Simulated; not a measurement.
CaTiO3 (Perovskite), computed twice by G0W0.

```
Ca Ti O
1.0
     5.44000    0.00000    0.00000
     0.00000    7.63900    0.00000
     0.00000    0.00000    5.38000
Ca Ti O
4 4 12
Cartesian
  0.1937 1.9098 0.0349
  5.2463 5.7293 5.3451
  2.5263 5.7293 2.7249
  2.9137 1.9098 2.6551
  2.7200 0.0000 0.0000
  2.7200 3.8195 0.0000
  0.0000 0.0000 2.6900
  0.0000 3.8195 2.6900
  5.3524 1.9098 3.0725
  0.0876 5.7293 2.3075
  2.8076 5.7293 0.3825
  2.6324 1.9098 4.9975
  1.5711 0.2849 1.5586
  3.8689 4.1044 3.8214
  1.1489 7.3541 4.2486
  4.2911 3.5346 1.1314
  3.8689 7.3541 3.8214
  1.5711 3.5346 1.5586
  4.2911 0.2849 1.1314
  1.1489 4.1044 4.2486
```

The cell and positions come from the Crystallography Open Database and are kept as given unless a step says otherwise. PAW set soft_2, made with PBE.

The first (start LDA, 4×2×4 mesh, 932 empty bands, screening to 150 eV; 1 × NVIDIA GB200 (shared by 2 runs) with 24 threads of Arm Neoverse V2, shared host) gave, on its mesh: starting gap 2.33 eV, G0W0 gap 4.06 eV, RPA ε∞ (mean) 6.34, 46 s.

The second gave: starting gap 2.33 eV, G0W0 gap 4.04 eV, RPA ε∞ (mean) 6.41, 17 s.

**Question.** What was changed in the input? Choose among start, files, mesh, bands and cutoff, frequency model or another key.

Changed: empty bands from 932 to 433 and screening cutoff (eV) from 150.0 to 90. The starting gap stayed, which rules out the functional and points to the GW step. Other changes could give like numbers; this is the one that was made.

Limits: not at the basis limit; coarse k mesh.

[Paths, hosts, dates, memory and timing lines, banners, echoed tables and standing remarks are left out of the program output.]

[Logs are printed without paths, hosts, clocks, repeated set-up lines and the standing remarks that a program may print on its own settings, such as how far it seeks lower states.]

[Runs of the session that timed out or met a known fault of the program may be left out.]

[Cells called generated may have been cut or substituted from an entry of the Crystallography Open Database or the Materials Project.]

[Hosts, paths, dates, database ids (printed as entryN), source tags and the programs' standing remarks are cut or masked in the printed files.]
